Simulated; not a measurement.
Computed results, one entry a study.

```json
{"subject": "Quasiparticle gap of AlH3 (R-3c)", "lattice_ang": [[2.2246, 1.2844, 3.9346], [-2.2246, 1.2844, 3.9346], [0.0, -2.5688, 3.9346]], "atoms": [["Al", 0.0, 0.0, 0.0], ["Al", 0.5, 0.5, 0.5], ["H", 0.878, 0.622, 0.25], ["H", 0.25, 0.878, 0.622], ["H", 0.622, 0.25, 0.878], ["H", 0.122, 0.378, 0.75], ["H", 0.75, 0.122, 0.378], ["H", 0.378, 0.75, 0.122]], "method": "DFT, PBE, plane waves, PAW (and 1 further level or step)", "program": "unnamed code", "settings_of_one_run": "cutoff 420 eV, 6×6×6 k-mesh, smearing width 0.02 eV, default PAW", "cost": "2 runs, 20 s in all on 1 × NVIDIA H100 80GB HBM3 (shared by 3 runs) with 3 threads of AMD EPYC 7R13 (Zen 3), shared host (the runs of this entry)", "notes": "The cell and positions come from the Crystallography Open Database and are kept as given unless a step says otherwise. Bands and cutoff are finite, so the gap is not at the basis limit. The miss can reach some tenths of an eV and take either sign; the mesh is an error of its own.", "results": {"pbe_gap": "2.29 eV, indirect", "g0w0_gap_on_the_mesh": "4.45 eV, from k = (0.000, -0.500, -0.500) to k = Γ", "gw_settings": "4×4×4 mesh, 433 empty bands, screening to 200 eV", "known_limits": "not at the basis limit"}}
```

[Paths, hosts, dates, memory and timing lines, banners, echoed tables and standing remarks are left out of the program output.]

[Logs are printed without paths, hosts, clocks, repeated set-up lines and the standing remarks that a program may print on its own settings, such as how far it seeks lower states.]

[Runs of the session that timed out or met a known fault of the program may be left out.]

[Cells called generated may have been cut or substituted from an entry of the Crystallography Open Database or the Materials Project.]

[Hosts, paths, dates, database ids (printed as entryN), source tags and the programs' standing remarks are cut or masked in the printed files.]
